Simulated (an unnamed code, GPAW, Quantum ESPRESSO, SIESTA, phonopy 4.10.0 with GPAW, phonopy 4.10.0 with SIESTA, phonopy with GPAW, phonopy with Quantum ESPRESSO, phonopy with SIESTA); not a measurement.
# Mg (Magnesium): bases and programs for finite displacements, part 2 of 2

Wanted: supercells of Mg (Magnesium) of one size, with several sources of forces.

Quantum ESPRESSO 7.5; DFT LDA, scalar-relativistic, plane waves, JTH PAW pseudopotentials (first level; the others are named where they enter).

So far, highest frequency (cm⁻¹): step 5 (from forces to phonons, Quantum ESPRESSO LDA (own cell)) 257; step 8 (from forces to phonons, GPAW LDA (own cell)) 259.

### 9. The two compared: Quantum ESPRESSO LDA JTH PAW 50 (own cell) and GPAW LDA 650 (own cell)

Modes are matched by rank at each shared wavevector, so modes of unlike symmetry can be paired where their order differs.

Worked out from the results:

| Item | Value |
| --- | --- |
| root-mean-square difference | 0.56 cm⁻¹ |
| largest difference | 1.3 cm⁻¹ |
| root-mean-square difference on the path | 0.4 cm⁻¹ |
| largest difference on the path | 1.3 cm⁻¹ |

The 12 of 21 modes that differ most. Frequencies side by side:

```tsv
q (reciprocal lattice)	mode	Quantum ESPRESSO LDA JTH PAW 50 (own cell) (cm⁻¹)	GPAW LDA 650 (own cell) (cm⁻¹)
0 0 0	4	130.4	130.9
0 0 0	5	130.4	130.9
0 0 0	6	257.3	258.6
-0.5 0 0	1	124.8	125.4
-0.5 0 0	3	188.9	189.4
-0.5 0 0	5	227.6	228.1
0 0 -0.5	1	96.25	97.07
0 0 -0.5	2	96.25	97.07
0 0 -0.5	3	96.25	97.07
0 0 -0.5	4	96.25	97.07
-0.5 0 -0.5	1	158	158.5
-0.5 0 -0.5	2	158	158.5
```

Lines: Quantum ESPRESSO LDA JTH PAW 50 (own cell). The phonon branches at the labelled points (cm⁻¹):

```tsv
point	branch 1	branch 2	branch 3	branch 4	branch 5	branch 6
Γ	0	0	0	130	130	257
halfway	84	88	158	162	196	240
M	125	139	189	208	228	240
halfway	150	152	200	200	221	236
K	176	176	186	210	210	232
halfway	97	112	158	187	202	234
Γ	0	0	0	130	130	257
halfway	54	54	106	122	122	241
A	96	96	96	96	190	190
halfway	131	131	150	150	212	212
L	158	158	162	162	252	252
halfway	150	150	187	187	246	246
H	148	148	209	209	237	237
halfway	138	138	160	160	218	218
A	96	96	96	96	190	190
L	158	158	162	162	252	252
halfway	135	144	180	189	238	250
M	125	139	189	208	228	240
H	148	148	209	209	237	237
halfway	160	160	192	225	226	226
K	176	176	186	210	210	232
```

The same for GPAW LDA 650 (own cell):

```tsv
point	branch 1	branch 2	branch 3	branch 4	branch 5	branch 6
Γ	0	0	0	131	131	259
M	125	138	189	208	228	240
K	176	176	186	210	210	232
Γ	0	0	0	131	131	259
A	97	97	97	97	190	190
L	158	158	162	162	252	252
H	149	149	209	209	237	237
A	97	97	97	97	190	190
L	158	158	162	162	252	252
M	125	138	189	208	228	240
H	149	149	209	209	237	237
K	176	176	186	210	210	232
```

The first set of phonon branches as a text plot (rows in cm⁻¹):

```
    253 |***                ****          **            ***
    242 |   *   ***       **    *       **  ******       ****
    232 |    *** * ****          *                **       ******
    221 |     *** **   ***             *                      **
    210 |    * ***  ******            *       **    *       **  *
    199 |     *   **     *        *  *          *    **    * **
    189 |      ***  ****  *        **        *   *     *  ***  **
    178 |   ***     *** *  *      *         *     *      **     *
    167 |  * *      * *  **               **       *    **     *
    156 |   *      *   *   **          *****            **    *
    145 | **      *    ** * *         * *   *********    **  *
    135 |** *  ****          **  *   ***            **    ***
    124 |      ***      ** *   **   *                **    **
    113 |  *  *          *       *   *                *
    102 |    *                    ***                  *
     92 |                 * *   * *
     81 |   *             **
     70 |   *              *     *
     59 | **                *  *
     48 |                   *   *
     38 |                    *
     27 |**                    *
     16 |*                   *
      5 |                     *
         Γ      M    K        Γ   A       L    H        L   H   K
```

Differences on the mesh leave out the acoustic modes at Γ and count each listed wavevector once.

The largest difference on the solved modes is 1.30 cm⁻¹, 0.51 % of the first level's highest frequency.

### 10. The level's own cell, SIESTA LDA DZP

A level has its own equilibrium cell, which is sought here; levels that aren't relaxed below take the first one's cell. Strictly confined atomic orbitals (DZP) keep the basis small; forces then carry an error of the basis and a ripple from the real-space grid.

This step: DFT LDA, numerical atomic orbitals (DZP), PseudoDojo norm-conserving pseudopotentials converted to PSML (SIESTA 5.4.2).

Contents of relax.py:

```python
import os
import numpy as np
from ase.io import read, write
from ase.units import Rydberg
from ase.calculators.siesta import Siesta
from ase.calculators.siesta.parameters import Species
from ase.constraints import FixSymmetry
from ase.optimize import BFGS
from ase.filters import FrechetCellFilter

def calculator(label):
    return Siesta(label='siesta', directory=label, command='mpirun -n 4 siesta < PREFIX.fdf > PREFIX.out', xc='PW92', basis_set='DZP',
                  energy_shift=0.005 * Rydberg, mesh_cutoff=800 * Rydberg, spin='non-polarized', pseudo_path=os.path.abspath('pseudo'), symlink_pseudos=True,
                  species=[Species(symbol=e, basis_set='DZP', pseudopotential=e + '.psml') for e in ['Mg']],
                  fdf_arguments={'kgrid.MonkhorstPack': ['16 0 0 0.0', '0 16 0 0.0', '0 0 8 0.0'], 'SCF.DM.Tolerance': 1e-6, 'MaxSCFIterations': 200, 'SCF.MustConverge': True,
                                 'ElectronicTemperature': '0.1 eV', 'SCF.Mixer.Weight': 0.2, 'SCF.Mixer.History': 8, 'Diag.ParallelOverK': True,
                                 'Grid.CellSampling': ['0.5 0.5 0.0', '0.5 0.0 0.5', '0.0 0.5 0.5']})

atoms = read('POSCAR')
atoms.set_constraint(FixSymmetry(atoms, symprec=1e-3))
atoms.calc = calculator('relax')
opt = BFGS(FrechetCellFilter(atoms), trajectory='relax.traj')
if not opt.run(fmax=0.002, steps=80):
    raise RuntimeError('relaxation not converged')
print('cell', atoms.cell.cellpar().round(4), 'volume per atom', round(atoms.get_volume() / len(atoms), 4))
```

Contents of POSCAR:

```
Mg
 1.0000000000000000
     3.1437106336327205    0.0000000000000000    0.0000000000000000
    -1.5718553168163607    2.7225332708732100    0.0000000000000000
     0.0000000000000000    0.0000000000000000    5.0677236999999993
 Mg 
   2
Direct
  0.3333333333333333  0.6666666666666666  0.2500000000000000
  0.6666666666666666  0.3333333333333333  0.7500000000000001
```

Command:

```
> python relax.py
```

Log:

```text
[clock times left out]
Step          Energy          fmax
BFGS:    0    -3224.819719        0.506397
BFGS:    1    -3224.828939        0.444612
BFGS:    2    -3224.857253        0.059635
[...]
BFGS:    8    -3224.857766        0.002343
BFGS:    9    -3224.857767        0.000287
cell [  3.2139   3.2139   5.2531  90.      90.     120.    ] volume per atom 23.4958
```

Relaxation path:

```tsv
step	energy less that of the first step (eV)	volume (Å³)
1	0.0000	43.37
2	-0.0092	43.82
3	-0.0375	46.81
4	-0.0376	46.97
5	-0.0377	47.02
6	-0.0378	47.11
7	-0.0380	47.12
8	-0.0380	47.05
9	-0.0380	47.00
10	-0.0380	46.99
```

```tsv
conventional cell, symmetrised	before	after	change
a (Å)	3.144	3.214	+2.2 %
b (Å)	3.144	3.214	+2.2 %
c (Å)	5.068	5.253	+3.7 %
volume (Å³/atom)	21.69	23.50	+8.3 %
```

The relaxed structure:

```
CELL_PARAMETERS angstrom
3.21393 0.00000 0.00000
-1.60697 2.78335 0.00000
0.00000 0.00000 5.25311
ATOMIC_POSITIONS crystal
Mg 0.33333 0.66667 0.25000
Mg 0.66667 0.33333 0.75000
```

Numbers from this step:

| Property | Result |
| --- | --- |
| volume per atom | 23.50 Å³ |

Its volume is 8.3 % above that of the first level, more than one functional should allow: the basis or the potentials of one of the two are at fault.

### 11. Displaced cells, SIESTA LDA DZP (own cell)

Contents of forces.py:

```python
import os
import numpy as np
from ase.io import read, write
from ase.units import Rydberg
from ase.calculators.siesta import Siesta
from ase.calculators.siesta.parameters import Species
from glob import glob

def calculator(label):
    return Siesta(label='siesta', directory=label, command='mpirun -n 4 siesta < PREFIX.fdf > PREFIX.out', xc='PW92', basis_set='DZP',
                  energy_shift=0.005 * Rydberg, mesh_cutoff=800 * Rydberg, spin='non-polarized', pseudo_path=os.path.abspath('pseudo'), symlink_pseudos=True,
                  species=[Species(symbol=e, basis_set='DZP', pseudopotential=e + '.psml') for e in ['Mg']],
                  fdf_arguments={'kgrid.MonkhorstPack': ['7 0 0 0.0', '0 7 0 0.0', '0 0 4 0.0'], 'SCF.DM.Tolerance': 1e-6, 'MaxSCFIterations': 200, 'SCF.MustConverge': True,
                                 'ElectronicTemperature': '0.1 eV', 'SCF.Mixer.Weight': 0.2, 'SCF.Mixer.History': 8, 'Diag.ParallelOverK': True,
                                 'Grid.CellSampling': ['0.5 0.5 0.0', '0.5 0.0 0.5', '0.0 0.5 0.5']})

forces = []
for name in sorted(glob('POSCAR-*')):
    atoms = read(name, format='vasp')
    atoms.calc = calculator(name.replace('POSCAR', 'disp'))
    forces.append(atoms.get_forces())
    print(name, 'energy', round(atoms.get_potential_energy(), 6), 'eV  largest force', round(float(abs(forces[-1]).max()), 5), 'eV/A', flush=True)
np.save('forces.npy', np.array(forces))
```

Contents of POSCAR:

```
Mg
 1.0000000000000000
     3.2139341634585694    0.0000000000000000    0.0000000000000000
    -1.6069670817292845    2.7833486316458096    0.0000000000000000
     0.0000000000000000    0.0000000000000000    5.2531067999999994
 Mg 
   2
Direct
  0.3333333333333333  0.6666666666666666  0.2500000000000000
  0.6666666666666666  0.3333333333333333  0.7500000000000000
```

Contents of displace.py:

```python
import phonopy
from phonopy.interface.calculator import read_crystal_structure, write_supercells_with_displacements

cell, info = read_crystal_structure('POSCAR', interface_mode='vasp')
ph = phonopy.Phonopy(cell, supercell_matrix=[2, 2, 2], primitive_matrix='P')
ph.generate_displacements(distance=0.02)
write_supercells_with_displacements('vasp', ph.supercell, ph.supercells_with_displacements)
ph.save('phonopy_disp.yaml')
print(len(ph.supercells_with_displacements), 'displaced supercells of', len(ph.supercell), 'atoms')
```

Command:

```
> python displace.py
> python forces.py
```

Log:

```text
POSCAR-001 energy -25798.738185 eV  largest force 0.05703 eV/A
```

Numbers from this step:

- net force left over, by displaced cell: 4.00e-5 eV/Å

The largest force component is 0.057 eV/Å.

### 12. Force constants by phonopy, SIESTA LDA DZP (own cell)

Contents of phonons.py:

```python
import numpy as np
import phonopy

ph = phonopy.load('phonopy_disp.yaml', produce_fc=False, is_nac=False)
f = np.load('forces.npy')
ph.forces = f - f.mean(axis=1, keepdims=True)
ph.produce_force_constants()
ph.symmetrize_force_constants()
ph.run_mesh([2, 2, 2], is_gamma_center=True)
for q, w, x in zip(ph.mesh.qpoints, ph.mesh.weights, ph.mesh.frequencies):
    print('q', np.round(q, 4), 'weight', w, 'THz', np.round(x, 3))
ph.run_mesh([15, 15, 15], is_gamma_center=True)
ph.run_thermal_properties(temperatures=[100, 300], cutoff_frequency=0.05)
for t, F, S, C in zip(*ph.thermal_properties.thermal_properties):
    print(f'T {t:.0f} K  F {F:.3f} kJ/mol  S {S:.3f} J/K/mol  Cv {C:.3f} J/K/mol')
```

Command:

```
> python phonons.py
```

Log:

```text
q [0. 0. 0.] weight 1 THz [-0.    -0.     0.     3.897  3.897  8.226]
q [-0.5  0.   0. ] weight 3 THz [3.907 4.342 6.138 6.829 7.821 7.977]
q [ 0.   0.  -0.5] weight 1 THz [2.851 2.851 2.851 2.851 5.862 5.862]
q [-0.5  0.  -0.5] weight 3 THz [5.113 5.113 5.115 5.115 8.396 8.396]
T 100 K  F 6.272 kJ/mol  S 15.940 J/K/mol  Cv 28.155 J/K/mol
T 300 K  F -1.699 kJ/mol  S 59.167 J/K/mol  Cv 46.386 J/K/mol
```

Numbers from this step:

```yaml
highest_optical_zone_centre_mode_no_lo_to_term: 274.4 cm⁻¹
lowest_optical_zone_centre_mode: 130.0 cm⁻¹
lowest_mode_on_the_q_mesh_acoustic_ones_at_the_zone_centre_apart: 95.09 cm⁻¹
```

No LO-TO term; unit eigenvectors of the mass-weighted matrix. Modes at Γ:

```tsv
mode	frequency (cm⁻¹)
1	0.0
2	0.0
3	0.0
4	130.0
5	130.0
6	274.4
```

Frequencies (cm⁻¹) at each irreducible wavevector; negative means imaginary. Frequencies by wavevector:

```tsv
q (fractions)	star	mode 1	mode 2	mode 3	mode 4	mode 5	mode 6
0 0 0	1	0	0	0	130	130	274.4
-0.5 0 0	3	130.3	144.8	204.7	227.8	260.9	266.1
0 0 -0.5	1	95.09	95.09	95.09	95.09	195.5	195.5
-0.5 0 -0.5	3	170.6	170.6	170.6	170.6	280.1	280.1
```

The top of the spectrum, reached at another wavevector, goes from 257 cm⁻¹ in the first level to 281 cm⁻¹, in a cell 8.3 % larger.

### 13. The two compared: Quantum ESPRESSO LDA JTH PAW 50 (own cell) and SIESTA LDA DZP (own cell)

Modes are paired by rank here, not by symmetry.

Numbers from this step:

```
root-mean-square difference             : 15.33 cm⁻¹
largest difference                      : 33.27 cm⁻¹
root-mean-square difference on the path : 16.5 cm⁻¹
largest difference on the path          : 33.3 cm⁻¹
```

The 12 of 21 modes that differ most. Frequencies side by side:

```tsv
q (reciprocal lattice)	mode	Quantum ESPRESSO LDA JTH PAW 50 (own cell) (cm⁻¹)	SIESTA LDA DZP (own cell) (cm⁻¹)
0 0 0	6	257.3	274.4
-0.5 0 0	2	138.7	144.8
-0.5 0 0	3	188.9	204.7
-0.5 0 0	4	208.3	227.8
-0.5 0 0	5	227.6	260.9
-0.5 0 0	6	240	266.1
-0.5 0 -0.5	1	158	170.6
-0.5 0 -0.5	2	158	170.6
-0.5 0 -0.5	3	162.1	170.6
-0.5 0 -0.5	4	162.1	170.6
-0.5 0 -0.5	5	251.5	280.1
-0.5 0 -0.5	6	251.5	280.1
```

Lines: Quantum ESPRESSO LDA JTH PAW 50 (own cell). Phonon branches along the path, in cm⁻¹:

```tsv
point	branch 1	branch 2	branch 3	branch 4	branch 5	branch 6
Γ	0	0	0	130	130	257
halfway	84	88	158	162	196	240
M	125	139	189	208	228	240
halfway	150	152	200	200	221	236
K	176	176	186	210	210	232
halfway	97	112	158	187	202	234
Γ	0	0	0	130	130	257
halfway	54	54	106	122	122	241
A	96	96	96	96	190	190
halfway	131	131	150	150	212	212
L	158	158	162	162	252	252
halfway	150	150	187	187	246	246
H	148	148	209	209	237	237
halfway	138	138	160	160	218	218
A	96	96	96	96	190	190
L	158	158	162	162	252	252
halfway	135	144	180	189	238	250
M	125	139	189	208	228	240
H	148	148	209	209	237	237
halfway	160	160	192	225	226	226
K	176	176	186	210	210	232
```

The same for SIESTA LDA DZP (own cell):

```tsv
point	branch 1	branch 2	branch 3	branch 4	branch 5	branch 6
Γ	0	0	0	130	130	274
M	130	145	205	228	261	266
K	190	190	210	234	234	255
Γ	0	0	0	130	130	274
A	95	95	95	95	196	196
L	170	170	171	171	280	280
H	156	156	233	233	261	261
A	95	95	95	95	196	196
L	170	170	171	171	280	280
M	130	145	205	228	261	266
H	156	156	233	233	261	261
K	190	190	210	234	234	255
```

The first set of phonon branches as a text plot (rows in cm⁻¹):

```
    275 |
    263 |
    252 |***               ******        ****           ***
    240 |   *  *****      *             *    *****       *****
    228 |    ** *** **** *       *                **       ** ***
    217 |     **   ** ****            **                     * **
    205 |    *  ******** *        *           **    **     ***
    193 |     * *****  *  *        ***       *  **    **  * * **
    181 |   ****     ** *         *         *     *       **    *
    170 |  * *      * *  ***               *       *     *     **
    158 |   *      **  *   **          *****            *     *
    146 | **      *    ** * *         * *   *********    **  *
    135 |** *  ****          **  *   ***            **    ***
    123 |      ***      ** *   **   *                **    **
    111 |  *  *          *       *  **                *
    100 |    *            * *     **                   *
     88 |                       * *
     76 |   *             **
     64 |  *               *     *
     53 | **                *  *
     41 |                       *
     29 |**                  * *
     18 |*                   *
      6 |                     *
         Γ      M    K        Γ   A       L    H        L   H   K
```

Differences on the mesh leave out the acoustic modes at Γ and count each listed wavevector once.

The largest difference on the solved modes is 33.3 cm⁻¹, 13 % of the first level's highest frequency, between 228 and 261 cm⁻¹ as paired by rank.

### 14. The ladder

Results are set side by side.

No LO-TO term in any row. Ladder, by row:

```tsv
level	volume (Å³/atom)	highest (cm⁻¹)	mean of the real modes (cm⁻¹)	deepest imaginary point, path included (cm⁻¹; 0: none)	zero-point energy (eV/cell)	supercell
Quantum ESPRESSO LDA JTH PAW 50 (own cell)	21.69	257.3	174.3	0	0.06482	2x2x2
GPAW LDA 650 (own cell)	21.63	258.6	174.5	0	0.06492	2x2x2
SIESTA LDA DZP (own cell)	23.5	281	188.7	0	0.0702	2x2x2
```

The highest mode spans 257.3 to 281.0 cm⁻¹ over the rows.

### 15. Outcome

```
space group after relaxation                                                     : P6_3/mmc
highest optical zone-centre mode (no LO-TO term) (first level)                   : 257.3 cm⁻¹
lowest mode on the q mesh (acoustic ones at the zone centre apart) (first level) : 96.2 cm⁻¹
highest frequency, Quantum ESPRESSO LDA JTH PAW 50 (own cell)                    : 257.3 cm⁻¹
highest frequency, GPAW LDA 650 (own cell)                                       : 258.6 cm⁻¹
highest frequency, SIESTA LDA DZP (own cell)                                     : 281 cm⁻¹
```

In words: Each in its own relaxed cell, GPAW LDA 650 misses Quantum ESPRESSO LDA JTH PAW 50 by 0.22 %, and SIESTA LDA DZP, the farthest, misses it by 6.0 % of its highest frequency (root mean square). With Quantum ESPRESSO LDA, Mg (Magnesium) is stable on the wavevectors solved, and its spectrum reaches 257 cm⁻¹. GPAW LDA 650 (own cell) and SIESTA LDA DZP (own cell) stand 5.9 % apart by the same measure. Where modes are paired by rank, a crossing of modes can hide larger changes than these shares show. These are harmonic frequencies at zero temperature: anharmonic shifts and linewidths and thermal expansion are left out. In a metal the frequencies hang on the k mesh and the smearing, most of all near Kohn anomalies. The unnamed code's run uses PAW files made for PBE under another functional. The q mesh stands for a supercell only 6.3 Å across, so branches between the solved wavevectors are rough. The electrons are smeared by 0.1 eV in the forces, which acts like an electron temperature; in a metal or semimetal, modes can move by several per cent with it and with the k mesh.

[Host names and launcher messages were left out of these logs when they were recorded.]

[Logs are printed without paths, hosts, clocks, repeated set-up lines and the standing remarks that a program may print on its own settings, such as how far it seeks lower states.]

[Hosts, paths, dates, database ids (printed as entryN), source tags and the programs' standing remarks are cut or masked in the printed files.]
